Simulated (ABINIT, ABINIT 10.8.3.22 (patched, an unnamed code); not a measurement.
# A GW chain in ABINIT: BaTe (Fm-3m)

Wanted: ground state, empty states, screening and self-energy for BaTe (Fm-3m).

Program: ABINIT 10.8.3.22 (patched build). Level of theory: PBE and many-body steps on it, plane waves. Results are calculated unless marked as measured.

This is a report of a sequence of runs, with most program output left out.

The database entry behind the starting cell differs from later determinations by our own check (about 0.2 % short), so it need not match the best structure at ambient conditions.

### 1. Set-up

Symmetry: Fm-3m, No. 225, cubic system. The conventional cell has a = 6.986 Å, b = 6.986 Å, c = 6.986 Å, α = 90.00°, β = 90.00°, γ = 90.00°. Ba has 6 Te at 3.49 Å nearest. Nearest to Te lie 6 Ba at 3.49 Å. Farther neighbours and most contacts between anions are not listed.

The cell and positions come from the Crystallography Open Database and are kept as given unless a step says otherwise. Spin-orbit coupling is left out unless a step names it.

### 2. Ground state

This step: ABINIT 10.8.3.22 (patched build); DFT, PBE, plane waves, norm-conserving pseudopotentials.

The ground-state density comes first.

File run.abi:

```
acell 3*1.0 Angstrom
rprim 
  -0.000000000000 3.493000000000 3.493000000000
  3.493000000000 -0.000000000000 3.493000000000
  3.493000000000 3.493000000000 -0.000000000000
ntypat 2
znucl 56 52
natom 2
typat 1 2
xred 
  0.000000000000 0.000000000000 0.000000000000
  0.500000000000 0.500000000000 0.500000000000
pp_dirpath "pseudos"
pseudos "Ba.upf, Te.upf"
ecut 34
ngkpt 6 6 6
nshiftk 1
shiftk 0 0 0
kptopt 1
chksymbreak 0
nband 18
occopt 1
tolvrs 1e-10
nstep 60
prtwf 0
optforces 0
optstress 0
indata_prefix "in"
outdata_prefix "out"
tmpdata_prefix "tmp"
```

Launch:

```
$ abinit run.abi > log
```

Run time: 51 s. Hardware: 1 MPI rank of Arm Neoverse V1, shared host; peak memory 0.11 GiB.

Numbers from this step:

| Quantity | Value |
| --- | --- |
| total energy | -3621.3117 eV |
| gap | 1.541 eV |
| k of the valence top | 0, 0, 0 |
| k of the conduction bottom | 0.5, 0.5, 0 |
| least direct gap | 1.914 eV |

The gap is indirect, with the least direct gap 0.37 eV higher.

### 3. Bands along the symmetry lines

Levels along a band path, at the cheap level, show where the edges lie and whether the meshes to come will hold them.

File run.abi:

```
acell 3*1.0 Angstrom
rprim 
  -0.000000000000 3.493000000000 3.493000000000
  3.493000000000 -0.000000000000 3.493000000000
  3.493000000000 3.493000000000 -0.000000000000
ntypat 2
znucl 56 52
natom 2
typat 1 2
xred 
  0.000000000000 0.000000000000 0.000000000000
  0.500000000000 0.500000000000 0.500000000000
pp_dirpath "pseudos"
pseudos "Ba.upf, Te.upf"
ecut 34
iscf -2
irdden 1
kptopt 0
nkpt 50
kpt 
  0.00000000 0.00000000 0.00000000
  0.06250000 0.00000000 0.06250000
  0.12500000 0.00000000 0.12500000
  0.18750000 0.00000000 0.18750000
  0.25000000 0.00000000 0.25000000
  0.31250000 0.00000000 0.31250000
  0.37500000 0.00000000 0.37500000
  0.43750000 0.00000000 0.43750000
  0.50000000 0.00000000 0.50000000
  0.51562500 0.03125000 0.51562500
  0.53125000 0.06250000 0.53125000
  0.54687500 0.09375000 0.54687500
  0.56250000 0.12500000 0.56250000
  0.57812500 0.15625000 0.57812500
  0.59375000 0.18750000 0.59375000
  0.60937500 0.21875000 0.60937500
  0.62500000 0.25000000 0.62500000
  0.37500000 0.37500000 0.75000000
  0.32812500 0.32812500 0.65625000
  0.28125000 0.28125000 0.56250000
  0.23437500 0.23437500 0.46875000
  0.18750000 0.18750000 0.37500000
  0.14062500 0.14062500 0.28125000
  0.09375000 0.09375000 0.18750000
  0.04687500 0.04687500 0.09375000
  0.00000000 0.00000000 0.00000000
  0.06250000 0.06250000 0.06250000
  0.12500000 0.12500000 0.12500000
  0.18750000 0.18750000 0.18750000
  0.25000000 0.25000000 0.25000000
  0.31250000 0.31250000 0.31250000
  0.37500000 0.37500000 0.37500000
  0.43750000 0.43750000 0.43750000
  0.50000000 0.50000000 0.50000000
  0.50000000 0.46875000 0.53125000
  0.50000000 0.43750000 0.56250000
  0.50000000 0.40625000 0.59375000
  0.50000000 0.37500000 0.62500000
  0.50000000 0.34375000 0.65625000
  0.50000000 0.31250000 0.68750000
  0.50000000 0.28125000 0.71875000
  0.50000000 0.25000000 0.75000000
  0.50000000 0.21875000 0.71875000
  0.50000000 0.18750000 0.68750000
  0.50000000 0.15625000 0.65625000
  0.50000000 0.12500000 0.62500000
  0.50000000 0.09375000 0.59375000
  0.50000000 0.06250000 0.56250000
  0.50000000 0.03125000 0.53125000
  0.50000000 0.00000000 0.50000000
istwfk *1
nband 20
nbdbuf 2
tolwfr 1e-08
nstep 40
prtwf 0
prtvol 0
indata_prefix "in"
outdata_prefix "out"
tmpdata_prefix "tmp"
```

Launch:

```
$ abinit run.abi > log
```

It took 75 s on 1 MPI rank; peak memory 0.15 GiB.

Numbers from this step:

* gap: 1.541 eV
* k of the valence top: 0, 0, 0
* k of the conduction bottom: 0.5, 0, 0.5
* least direct gap: 1.914 eV

The gap is 1.541 eV, as in the run before at this level.

The electronic bands at the labelled points (eV, zero at the top of the highest filled band):

```
    point  band 10  band 11  band 12  band 13  band 14  band 15  band 16  band 17
        Γ    -9.54     0.00     0.00     0.00     2.95     2.96     2.96     2.96
  halfway    -9.22    -1.51    -0.30    -0.30     2.10     3.81     3.97     4.60
        X    -9.34    -1.11    -0.37    -0.37     1.54     4.48     4.70     5.65
  halfway    -9.28    -1.10    -0.69    -0.50     1.86     4.80     5.08     5.55
        U    -9.14    -1.26    -1.04    -0.76     2.59     5.04     5.22     5.24
jump to K    -9.14    -1.26    -1.04    -0.76     2.59     5.04     5.22     5.24
  halfway    -9.08    -1.61    -0.91    -0.53     3.37     3.63     3.94     4.58
        Γ    -9.54     0.00     0.00     0.00     2.95     2.96     2.96     2.96
  halfway    -9.16    -1.36    -0.66    -0.66     3.14     3.68     3.68     4.88
        L    -8.80    -2.23    -1.12    -1.12     4.20     4.81     4.95     4.95
  halfway    -8.96    -1.81    -1.02    -0.99     3.72     4.00     5.27     5.52
        W    -9.13    -1.27    -0.93    -0.93     3.54     3.54     4.87     5.19
  halfway    -9.23    -1.08    -0.87    -0.62     2.17     4.67     5.05     5.45
        X    -9.34    -1.11    -0.37    -0.37     1.54     4.48     4.70     5.65
```

### 4. Empty states on the mesh, 2×2×2 mesh, 165 bands

The sums over transitions need many empty states on a uniform mesh; this step solves for them.

File run.abi:

```
acell 3*1.0 Angstrom
rprim 
  -0.000000000000 3.493000000000 3.493000000000
  3.493000000000 -0.000000000000 3.493000000000
  3.493000000000 3.493000000000 -0.000000000000
ntypat 2
znucl 56 52
natom 2
typat 1 2
xred 
  0.000000000000 0.000000000000 0.000000000000
  0.500000000000 0.500000000000 0.500000000000
pp_dirpath "pseudos"
pseudos "Ba.upf, Te.upf"
ecut 34
ngkpt 2 2 2
nshiftk 1
shiftk 0 0 0
kptopt 1
chksymbreak 0
iscf -2
irdden 1
istwfk *1
nband 165
nbdbuf 14
tolwfr 1e-09
nstep 60
prtvol 0
indata_prefix "in"
outdata_prefix "out"
tmpdata_prefix "tmp"
```

Launch:

```
$ abinit run.abi > log
```

The job ended after 87 s (1 MPI rank; peak memory 0.12 GiB).

Numbers from this step:

| Quantity | Value |
| --- | --- |
| gap | 1.541 eV |
| k of the valence top | 0, 0, 0 |
| k of the conduction bottom | 0.5, 0.5, 0 |
| least direct gap | 1.914 eV |
| k points computed | 3 |
| lowest point of the top converged band, above the valence top | 70.2889 eV |

On this mesh the gap is 1.541 eV.

### 5. Screening, 2×2×2 mesh, 151 bands, screening to 176.9 eV

The RPA dielectric matrix is built and inverted for each q.

This step: RPA screening on PBE, plane waves, norm-conserving pseudopotentials.

Changes to run.abi since step 4:

```diff
@@ -20,10 +20,11 @@
 chksymbreak 0
-iscf -2
-irdden 1
 istwfk *1
-nband 165
-nbdbuf 14
-tolwfr 1e-09
-nstep 60
-prtvol 0
+occopt 1
+irdwfk 1
+optdriver 3
+nband 151
+ecuteps 6.5
+inclvkb 2
+awtr 1
+symchi 1
 indata_prefix "in"
```

Launch:

```
$ abinit run.abi > log
```

Run time: 30 s. Hardware: 1 MPI rank; peak memory 0.45 GiB.

Numbers from this step:

```
ε∞ with local fields, on this mesh, along the program's q direction : 11.46
the same without local fields                                       : 13.86
plasma frequency                                                    : 20.51 eV
plane waves in the screening matrix                                 : 459
```

Local fields lower ε∞ by 17 %. On a Γ-centred mesh this coarse the value itself is usually too large, while a short band sum pulls it down.

### 6. Self-energy, 2×2×2 mesh, 151 bands, screening to 176.9 eV

The self-energy is evaluated for the states that the input lists, and the levels follow from it, in one-shot runs by the linearised quasiparticle equation.

This step: G0W0 on PBE, plane waves, norm-conserving pseudopotentials.

Changes to run.abi since step 5:

```diff
@@ -23,8 +23,17 @@
 irdwfk 1
-optdriver 3
+optdriver 4
 nband 151
+gwcalctyp 0
+ecutsigx 34
+symsigma 1
+nkptgw 2
+kptgw 
+  0.0000000000 0.0000000000 0.0000000000
+  0.5000000000 0.5000000000 0.0000000000
+bdgw 
+  11 17
+  12 15
 ecuteps 6.5
-inclvkb 2
-awtr 1
-symchi 1
+irdscr 1
+ppmodel 1
 indata_prefix "in"
```

Launch:

```
$ abinit run.abi > log
```

Wall time 59 s (1 MPI rank); peak memory 0.5 GiB.

Numbers from this step:

* G0W0 gap on the points computed: 2.772 eV
* starting gap on the mesh: 1.541 eV
* k of the valence top: 0, 0, 0
* k of the conduction bottom: 0.5, 0.5, 0
* Z at the valence top: 0.796
* Z at the conduction bottom: 0.816
* least direct G0W0 gap on the computed points: 3.138 eV

The gap on the mesh goes from 1.54 eV to 2.77 eV, a correction of +1.23 eV.

Limits: finite bands, cutoff and mesh; exchange with frozen shells missing; no spin-orbit coupling; coarse k mesh. v1 is the top filled band, c1 the lowest empty one. Levels before and after the correction, in eV, zero at the valence-band top of each column:

|  | conduction bottom | valence top |
| --- | --- | --- |
| Kohn-Sham | 1.54 | 0.00 |
| G0W0 | 2.77 | 0.00 |

|  | level | energy (eV) |
| --- | --- | --- |
| Kohn-Sham | Γ v3-v1 | 0.000 |
| Kohn-Sham | Γ c1 | 2.952 |
| Kohn-Sham | Γ c2-c4 | 2.958 |
| Kohn-Sham | (0.5 0.5 0) v2-v1 | -0.373 |
| Kohn-Sham | (0.5 0.5 0) c1 | 1.541 |
| Kohn-Sham | (0.5 0.5 0) c2 | 4.478 |
| G0W0 | Γ v3-v1 | 0.000 |
| G0W0 | Γ c1 | 4.089 |
| G0W0 | Γ c2-c4 | 4.371 |
| G0W0 | (0.5 0.5 0) v2-v1 | -0.366 |
| G0W0 | (0.5 0.5 0) c1 | 2.772 |
| G0W0 | (0.5 0.5 0) c2 | 6.180 |

### 7. Where the time went

Times are wall times on 1 MPI rank of Arm Neoverse V1, shared host, good to a factor of about two.

```csv
step,time,share,memory (GiB)
ground state,51 s,17 %,0.11
bands along the symmetry lines,75 s,25 %,0.15
empty states on the mesh,87 s,29 %,0.12
screening,30 s,10 %,0.45
self-energy,59 s,19 %,0.5
```

### 8. Results

| Property | Result |
| --- | --- |
| PBE gap | 1.54 eV, indirect |
| G0W0 gap on the mesh | 2.77 eV |
| GW settings | 2×2×2 mesh, 151 bands, screening to 176.9 eV, Godby-Needs plasmon pole |
| known limits | not at the basis limit; exchange with frozen shells missing; no spin-orbit coupling; coarse k mesh |

What this shows: G0W0 moves the gap on the mesh from 1.54 eV to 2.77 eV (+1.23 eV), with Z of 0.80 and 0.82 at the edges. Local fields lower the RPA ε∞ on this mesh from 13.86 to 11.46; a Γ-centred mesh this coarse tends to raise both, most where the direct gap is narrow, while a short band sum lowers them. Only 2 of the mesh's irreducible points were corrected, so a valley elsewhere could overtake. Bands and cutoff are finite, so the gap is not at the basis limit. The miss can reach some tenths of an eV and take either sign; the mesh is an error of its own. In the G0W0 run levels were corrected at 2 k points alone, so a gap called «on the mesh» is the least over those, and an edge elsewhere would be missed. The 2×2×2 mesh is coarse for this cell, which bears on the long-range parts of exchange and screening. The norm-conserving file of at least one element keeps a d shell over frozen s and p shells of the same row. Exchange with those shells is missing from the self-energy, an error of 0.3 to 0.9 eV in cases checked, whose sign depends on which edge lies on those atoms. The many-body steps are scalar-relativistic: spin-orbit coupling is not in them.

[Paths, hosts, dates, memory and timing lines, banners, echoed tables and standing remarks are left out of the program output.]

[Logs are printed without paths, hosts, clocks, repeated set-up lines and the standing remarks that a program may print on its own settings, such as how far it seeks lower states.]

[Runs of the session that timed out or met a known fault of the program may be left out.]

[Hosts, paths, dates, database ids (printed as entryN), source tags and the programs' standing remarks are cut or masked in the printed files.]

[G0W0 gaps are taken among the corrected bands and points alone; a level outside them can change the order at an edge.]

[Where the unnamed code stands beside ABINIT at settings called matched, ABINIT's density can come from a denser mesh and the files from another edition; pairs whose starting gaps differed by over 0.03 eV were left out, so agreement reads better than it is.]
